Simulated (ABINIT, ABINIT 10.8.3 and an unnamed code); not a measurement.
**Do two plane-wave codes agree on CdF2 (Fm-3m)?**

Aim: repeat a many-body step on CdF2 (Fm-3m) in a second program.

Main program and level: ABINIT 10.8.3 and the unnamed code; PBE and many-body steps on it, plane waves.

### Step 1. Set-up

It takes space group Fm-3m (No. 225, cubic). Conventional cell: a = 5.388 Å, b = 5.388 Å, c = 5.388 Å, α = 90.00°, β = 90.00°, γ = 90.00°. Cd has 8 F at 2.33 Å nearest. Nearest to F lie 4 Cd at 2.33 Å. Farther neighbours and most contacts between anions are not listed.

The cell and positions come from the Crystallography Open Database and are kept as given unless a step says otherwise.

### Step 2. Empty states on the mesh, 4×4×4 mesh, 141 bands

This step: ABINIT 10.8.3; DFT, PBE, plane waves, norm-conserving pseudopotentials.

The sums over transitions need many empty states on a uniform mesh; this step solves for them.

run.abi reads:

```
acell 3*1.0 Angstrom
rprim 
  0.000000000000 2.694000000000 2.694000000000
  2.694000000000 -0.000000000000 2.694000000000
  2.694000000000 2.694000000000 -0.000000000000
ntypat 2
znucl 48 9
natom 3
typat 1 2 2
xred 
  0.000000000000 0.000000000000 0.000000000000
  0.250000000000 0.250000000000 0.250000000000
  0.750000000000 0.750000000000 0.750000000000
pp_dirpath "pseudos"
pseudos "Cd.upf, F.upf"
ecut 47
ngkpt 4 4 4
nshiftk 1
shiftk 0 0 0
kptopt 1
chksymbreak 0
irdden 1
istwfk *1
nband 141
prtvol 0
optdriver 6
gwr_task "HDIAGO"
paral_kgb 0
occopt 1
indata_prefix "in"
outdata_prefix "out"
tmpdata_prefix "tmp"
```

Run with:

```console
> OMP_NUM_THREADS=1 mpirun -n 4 abinit run.abi > log
```

What it wrote:

```text
.Version 10.8.3 of ABINIT. v10.8.2 released Aug 2026.

 Symmetries : space group Fm -3 m (#225); Bravais cF (face-center cubic)
[... echo of the input left out ...]
== DATASET  1 ==================================================================
-   mpi_nproc: 4, omp_nthreads: 1 (-1 if OMP is not activated)

--- !DatasetInfo
iteration_state: {dtset: 1, }
dimensions: {natom: 3, nkpt: 8, mband: 141, nsppol: 1, nspinor: 1, nspden: 1, mpw: 4092, }
cutoff_energies: {ecut:  47.0, pawecutdg:  -1.0, }
[...]
Indirect band gap semiconductor
 Fundamental gap:     3.124 (eV)
   VBM:     3.135 (eV) at k: [-2.5000E-01,  5.0000E-01,  2.5000E-01]
   CBM:     6.259 (eV) at k: [ 0.0000E+00,  0.0000E+00,  0.0000E+00]
 Direct gap:         3.619 (eV) at k: [ 0.0000E+00,  0.0000E+00,  0.0000E+00]

== END DATASET(S) ==============================================================
================================================================================

 -outvars: echo values of variables after computation  --------
           etotal      0.0000000000E+00
            nband         141
             nkpt           8
          spgroup         225
 [... the other variables as echoed above ...]

 Calculation completed.
```

The job ended after 75 s (4 MPI ranks of Arm Neoverse V2, shared host; peak memory 3.8 GiB; 5 min of CPU time).

Numbers from this step:

```
gap                                                           : 3.124 eV
k of the valence top                                          : -0.25, 0.5, 0.25
k of the conduction bottom                                    : 0, 0, 0
least direct gap                                              : 3.619 eV
k points computed                                             : 8
lowest point of the top converged band, above the valence top : 112.1025 eV
```

On this mesh the gap is 3.124 eV.

The density comes from a self-consistent run that is not shown.

### Step 3. Screening, 4×4×4 mesh, 64 bands, screening to 141.5 eV

The RPA dielectric matrix is built and inverted for each q.

This step: RPA screening on PBE, plane waves, norm-conserving pseudopotentials.

Edit run.abi of step 2 so:

```diff
@@ -21,10 +21,11 @@
 chksymbreak 0
-irdden 1
 istwfk *1
-nband 141
-prtvol 0
-optdriver 6
-gwr_task "HDIAGO"
-paral_kgb 0
 occopt 1
+irdwfk 1
+optdriver 3
+nband 64
+ecuteps 5.2
+inclvkb 2
+awtr 1
+symchi 1
 indata_prefix "in"
```

What it wrote:

```text
.Version 10.8.3 of ABINIT. v10.8.2 released Aug 2026.

 Symmetries : space group Fm -3 m (#225); Bravais cF (face-center cubic)
[... echo of the input left out ...]
== DATASET  1 ==================================================================
-   mpi_nproc: 4, omp_nthreads: 1 (-1 if OMP is not activated)

--- !DatasetInfo
iteration_state: {dtset: 1, }
dimensions: {natom: 3, nkpt: 8, mband: 64, nsppol: 1, nspinor: 1, nspden: 1, mpw: 4092, }
cutoff_energies: {ecut:  47.0, pawecutdg:  -1.0, }
electrons: {nelect:   3.40000000E+01, charge:   0.00000000E+00, occopt:   1.00000000E+00, tsmear:   1.00000000E-02, }

 SCREENING: Calculation of the susceptibility and dielectric matrices

 Based on a program developped by R.W. Godby, V. Olevano, G. Onida, and L. Reining.
 Incorporated in ABINIT by V. Olevano, G.-M. Rignanese, and M. Torrent.
.Using double precision arithmetic ; gwpc =  8

[... cell and pseudopotentials left out ...]
--------------------------------------------------------------------------------

 ==== K-mesh for the wavefunctions ====
 Number of points in the irreducible wedge :     8
[... list of points left out ...]
 Together with 48 symmetry operations and time-reversal symmetry
 yields    64 points in the full Brillouin Zone.

 ==== Q-mesh for the screening function ====
 Number of points in the irreducible wedge :     8
[... list of points left out ...]
 Together with 48 symmetry operations and time-reversal symmetry
 yields    64 points in the full Brillouin Zone.

 setmesh: FFT mesh size selected  =    30x   30x   30
          total number of points  =        27000

 vcoul_init : cutoff-mode = AUXILIARY_FUNCTION
 q-points for optical limit:   1
     1)      0.000010    0.000020    0.000030

- screening: taking advantage of time-reversal symmetry
- Maximum band index for partially occupied states nbvw = 17
- Remaining bands to be divided among processors   nbcw = 47
- Number of bands treated by each node ~11

 Number of electrons calculated from density =   34.0000; Expected =   34.0000
 average of density, n =  0.128843
 r_s =    1.2282
 omega_plasma =   34.6246 [eV]

 calculating chi0 at frequencies [eV] :
  1    0.000000E+00    0.000000E+00
  2    0.000000E+00    3.462465E+01

--------------------------------------------------------------------------------
  q-point number  1        q = ( 0.000000, 0.000000, 0.000000) [r.l.u.]
--------------------------------------------------------------------------------
[... chi0 elements left out ...]
 For q-point:  0.000010 0.000020 0.000030
  dielectric constant =   2.7455
  dielectric constant without local fields =   2.8844

  Average fulfillment of the sum rule on Im[epsilon] for q-point    1 :     40.35  [%]
[... wings left out ...]
  q-point number  2        q = ( 0.250000, 0.000000, 0.000000) [r.l.u.]
--------------------------------------------------------------------------------
[... chi0 elements left out ...]
  Average fulfillment of the sum rule on Im[epsilon] for q-point    2 :     57.44  [%]

 [... 6 further q-points ...]
```

Elapsed: 16 s, on 4 MPI ranks; peak memory 0.84 GiB; 63 s of CPU time.

This step gave:

```yaml
eps_infinity_with_local_fields_on_this_mesh_along_the_program_s_q_direction: 2.745
the_same_without_local_fields: 2.884
plasma_frequency: 34.62 eV
plane_waves_in_the_screening_matrix: 169
```

Local fields lower ε∞ by 5 %. On a Γ-centred mesh this coarse the value itself is usually too large, while a short band sum pulls it down.

### Step 4. ABINIT, norm-conserving, Godby-Needs plasmon pole

The self-energy is evaluated for the states that the input lists, and the levels follow from it, in one-shot runs by the linearised quasiparticle equation.

This step: G0W0 on PBE, plane waves, norm-conserving pseudopotentials.

Edit run.abi of step 3 so:

```diff
@@ -24,8 +24,17 @@
 irdwfk 1
-optdriver 3
+optdriver 4
 nband 64
+gwcalctyp 0
+ecutsigx 47
+symsigma 1
+nkptgw 2
+kptgw 
+  -0.2500000000 0.5000000000 0.2500000000
+  0.0000000000 0.0000000000 0.0000000000
+bdgw 
+  16 19
+  15 21
 ecuteps 5.2
-inclvkb 2
-awtr 1
-symchi 1
+irdscr 1
+ppmodel 1
 indata_prefix "in"
```

What it wrote:

```text
.Version 10.8.3 of ABINIT. v10.8.2 released Aug 2026.

 Symmetries : space group Fm -3 m (#225); Bravais cF (face-center cubic)
[... echo of the input left out ...]
== DATASET  1 ==================================================================
-   mpi_nproc: 4, omp_nthreads: 1 (-1 if OMP is not activated)

--- !DatasetInfo
iteration_state: {dtset: 1, }
dimensions: {natom: 3, nkpt: 8, mband: 64, nsppol: 1, nspinor: 1, nspden: 1, mpw: 4092, }
cutoff_energies: {ecut:  47.0, pawecutdg:  -1.0, }
electrons: {nelect:   3.40000000E+01, charge:   0.00000000E+00, occopt:   1.00000000E+00, tsmear:   1.00000000E-02, }

 SIGMA: Calculation of the GW corrections

 Based on a program developped by R.W. Godby, V. Olevano, G. Onida, and L. Reining.
 Incorporated in ABINIT by V. Olevano, G.-M. Rignanese, and M. Torrent.
.Using double precision arithmetic ; gwpc =  8

[... cell and pseudopotentials left out ...]
--------------------------------------------------------------------------------

 ==== K-mesh for the wavefunctions ====
 Number of points in the irreducible wedge :     8
[... list of points left out ...]
 Together with 48 symmetry operations and time-reversal symmetry
 yields    64 points in the full Brillouin Zone.

 ==== Q-mesh for screening function ====
 Number of points in the irreducible wedge :     8
[... list of points left out ...]
 Together with 48 symmetry operations and time-reversal symmetry
 yields    64 points in the full Brillouin Zone.

 vcoul_init : cutoff-mode = AUXILIARY_FUNCTION
 q-points for optical limit:   1
     1)      0.000010    0.000020    0.000030
 setmesh: FFT mesh size selected  =    45x   45x   45
          total number of points  =        91125

 Number of electrons calculated from density =   34.0000; Expected =   34.0000
 average of density, n =  0.128843
 r_s =    1.2282
 omega_plasma =   34.6246 [eV]

 === KS Band Gaps ===
  >>>> For spin  1
   Minimum direct gap =   3.6194 [eV], located at k-point      :   0.0000  0.0000  0.0000
   Fundamental gap    =   3.1240 [eV], Top of valence bands at :  -0.2500  0.5000  0.2500
                                       Bottom of conduction at :   0.0000  0.0000  0.0000
 SIGMA fundamental parameters:
 PLASMON POLE MODEL  1
 number of plane-waves for SigmaX                 4015
 number of plane-waves for SigmaC and W            169
 number of plane-waves for wavefunctions          4015
 number of bands                                    64
 number of independent spin polarizations            1
 number of spinorial components                      1
 number of k-points in IBZ                           8
 number of q-points in IBZ                           8
 number of symmetry operations                      48
 number of k-points in BZ                           64
 number of q-points in BZ                           64
 number of frequencies for dSigma/dE                 9
 frequency step for dSigma/dE [eV]                0.25
 number of omega for Sigma on real axis              0
 max omega for Sigma on real axis  [eV]           0.00
 zcut for avoiding poles [eV]                     0.10

 EPSILON^-1 parameters (SCR file):
 dimension of the eps^-1 matrix on file            169
 dimension of the eps^-1 matrix used               169
 number of plane-waves for wavefunctions          4015
 number of bands                                    64
 number of q-points in IBZ                           8
 number of frequencies                               2
 number of real frequencies                          1
 number of imag frequencies                          1

 matrix elements of self-energy operator (all in [eV])

 Perturbative Calculation

--- !SelfEnergy_ee
iteration_state: {dtset: 1, }
kpoint     : [  -0.250,    0.500,    0.250, ]
spin       : 1
KS_gap     :    8.101
QP_gap     :   11.479
Delta_QP_KS:    3.378
data: !SigmaeeData |
     Band     E0 <VxcDFT>   SigX SigC(E0)      Z dSigC/dE  Sig(E)    E-E0       E
       16   2.536 -23.138 -30.563   5.944   0.792  -0.263 -24.310  -1.172   1.364
       17   3.135 -24.392 -31.575   5.774   0.802  -0.246 -25.523  -1.130   2.005
       18  11.236 -16.752 -10.745  -3.387   0.858  -0.166 -14.504   2.248  13.484
       19  14.664 -10.958  -6.360  -3.328   0.865  -0.157  -9.861   1.098  15.761

--- !SelfEnergy_ee
iteration_state: {dtset: 1, }
kpoint     : [   0.000,    0.000,    0.000, ]
spin       : 1
KS_gap     :    3.619
QP_gap     :    6.097
Delta_QP_KS:    2.477
data: !SigmaeeData |
     Band     E0 <VxcDFT>   SigX SigC(E0)      Z dSigC/dE  Sig(E)    E-E0       E
       15   2.640 -24.993 -32.322   5.627   0.815  -0.227 -26.380  -1.387   1.252
       16   2.640 -24.993 -32.322   5.627   0.815  -0.227 -26.380  -1.387   1.252
       17   2.640 -24.993 -32.322   5.627   0.815  -0.227 -26.380  -1.387   1.252
       18   6.259 -12.403  -7.938  -3.220   0.875  -0.142 -11.313   1.090   7.349
       19  15.876 -10.202  -4.669  -3.954   0.878  -0.139  -8.815   1.387  17.263
       20  15.876 -10.202  -4.669  -3.954   0.878  -0.139  -8.815   1.387  17.263
       21  15.876 -10.202  -4.669  -3.954   0.878  -0.139  -8.815   1.387  17.263

== END DATASET(S) ==============================================================
================================================================================

 -outvars: echo values of variables after computation  --------
           etotal      0.0000000000E+00
            nband          64
             nkpt           8
          spgroup         225
 [... the other variables as echoed above ...]

 Calculation completed.
```

Wall time 5.3 s (4 MPI ranks); peak memory 0.7 GiB; 21 s of CPU time.

This step gave:

- G0W0 gap on the points computed: 5.344 eV
- starting gap on the mesh: 3.124 eV
- k of the valence top: -0.25, 0.5, 0.25
- k of the conduction bottom: 0, 0, 0
- Z at the valence top: 0.802
- Z at the conduction bottom: 0.875
- least direct G0W0 gap on the computed points: 6.097 eV

The gap on the mesh goes from 3.12 eV to 5.34 eV, a correction of +2.22 eV.

### Step 5. Screening, 4×4×4 mesh, 64 bands, screening to 141.5 eV

This step: RPA screening on PBE, plane waves, norm-conserving pseudopotentials.

Edit run.abi of step 4 so:

```diff
@@ -24,17 +24,14 @@
 irdwfk 1
-optdriver 4
+optdriver 3
 nband 64
-gwcalctyp 0
-ecutsigx 47
-symsigma 1
-nkptgw 2
-kptgw 
-  -0.2500000000 0.5000000000 0.2500000000
-  0.0000000000 0.0000000000 0.0000000000
-bdgw 
-  16 19
-  15 21
 ecuteps 5.2
-irdscr 1
-ppmodel 1
+inclvkb 2
+awtr 1
+symchi 1
+gwcalctyp 2
+nfreqre 16
+freqremax 40 eV
+nfreqim 8
+spmeth 1
+nomegasf 120
 indata_prefix "in"
```

What it wrote:

```text
.Version 10.8.3 of ABINIT. v10.8.2 released Aug 2026.

 Symmetries : space group Fm -3 m (#225); Bravais cF (face-center cubic)
[... echo of the input left out ...]
== DATASET  1 ==================================================================
-   mpi_nproc: 4, omp_nthreads: 1 (-1 if OMP is not activated)

--- !DatasetInfo
iteration_state: {dtset: 1, }
dimensions: {natom: 3, nkpt: 8, mband: 64, nsppol: 1, nspinor: 1, nspden: 1, mpw: 4092, }
cutoff_energies: {ecut:  47.0, pawecutdg:  -1.0, }
electrons: {nelect:   3.40000000E+01, charge:   0.00000000E+00, occopt:   1.00000000E+00, tsmear:   1.00000000E-02, }

 SCREENING: Calculation of the susceptibility and dielectric matrices

 Based on a program developped by R.W. Godby, V. Olevano, G. Onida, and L. Reining.
 Incorporated in ABINIT by V. Olevano, G.-M. Rignanese, and M. Torrent.
.Using double precision arithmetic ; gwpc =  8

[... cell and pseudopotentials left out ...]
--------------------------------------------------------------------------------

 ==== K-mesh for the wavefunctions ====
 Number of points in the irreducible wedge :     8
[... list of points left out ...]
 Together with 48 symmetry operations and time-reversal symmetry
 yields    64 points in the full Brillouin Zone.

 ==== Q-mesh for the screening function ====
 Number of points in the irreducible wedge :     8
[... list of points left out ...]
 Together with 48 symmetry operations and time-reversal symmetry
 yields    64 points in the full Brillouin Zone.

 setmesh: FFT mesh size selected  =    30x   30x   30
          total number of points  =        27000

 vcoul_init : cutoff-mode = AUXILIARY_FUNCTION
 q-points for optical limit:   1
     1)      0.000010    0.000020    0.000030

- screening: taking advantage of time-reversal symmetry
- Maximum band index for partially occupied states nbvw = 17
- Remaining bands to be divided among processors   nbcw = 47
- Number of bands treated by each node ~11

 Number of electrons calculated from density =   34.0000; Expected =   34.0000
 average of density, n =  0.128843
 r_s =    1.2282
 omega_plasma =   34.6246 [eV]

 calculating chi0 at frequencies [eV] :
  1    0.000000E+00    0.000000E+00
  2    2.666667E+00    0.000000E+00
  3    5.333333E+00    0.000000E+00
[...]
23    0.000000E+00    8.818295E+01
 24    0.000000E+00    1.241626E+02

--------------------------------------------------------------------------------
  q-point number  1        q = ( 0.000000, 0.000000, 0.000000) [r.l.u.]
--------------------------------------------------------------------------------
[... chi0 elements left out ...]
  [... further frequencies ...]

 No. of calculated frequencies >  15, stop printing
 For q-point:  0.000010 0.000020 0.000030
  dielectric constant =   2.7611
  dielectric constant without local fields =   2.9006

  Average fulfillment of the sum rule on Im[epsilon] for q-point    1 :     40.35  [%]
[... wings left out ...]
  q-point number  2        q = ( 0.250000, 0.000000, 0.000000) [r.l.u.]
--------------------------------------------------------------------------------
[... chi0 elements left out ...]
  [... further frequencies ...]

 No. of calculated frequencies >  15, stop printing
  Average fulfillment of the sum rule on Im[epsilon] for q-point    2 :     57.45  [%]

 [... 6 further q-points ...]
```

Wall time 23 s (4 MPI ranks); peak memory 1 GiB; 92 s of CPU time.

This step gave:

```yaml
eps_infinity_with_local_fields_on_this_mesh_along_the_program_s_q_direction: 2.761
the_same_without_local_fields: 2.901
plasma_frequency: 34.62 eV
plane_waves_in_the_screening_matrix: 169
```

(Continued in part 2 of 2.)

[Paths, hosts, dates, memory and timing lines, banners, echoed tables and standing remarks are left out of the program output.]

[Logs are printed without paths, hosts, clocks, repeated set-up lines and the standing remarks that a program may print on its own settings, such as how far it seeks lower states.]

[Runs of the session that timed out or met a known fault of the program may be left out.]

[Hosts, paths, dates, database ids (printed as entryN), source tags and the programs' standing remarks are cut or masked in the printed files.]

[G0W0 gaps are taken among the corrected bands and points alone; a level outside them can change the order at an edge.]

[Where the unnamed code stands beside ABINIT at settings called matched, ABINIT's density can come from a denser mesh and the files from another edition; pairs whose starting gaps differed by over 0.03 eV were left out, so agreement reads better than it is.]
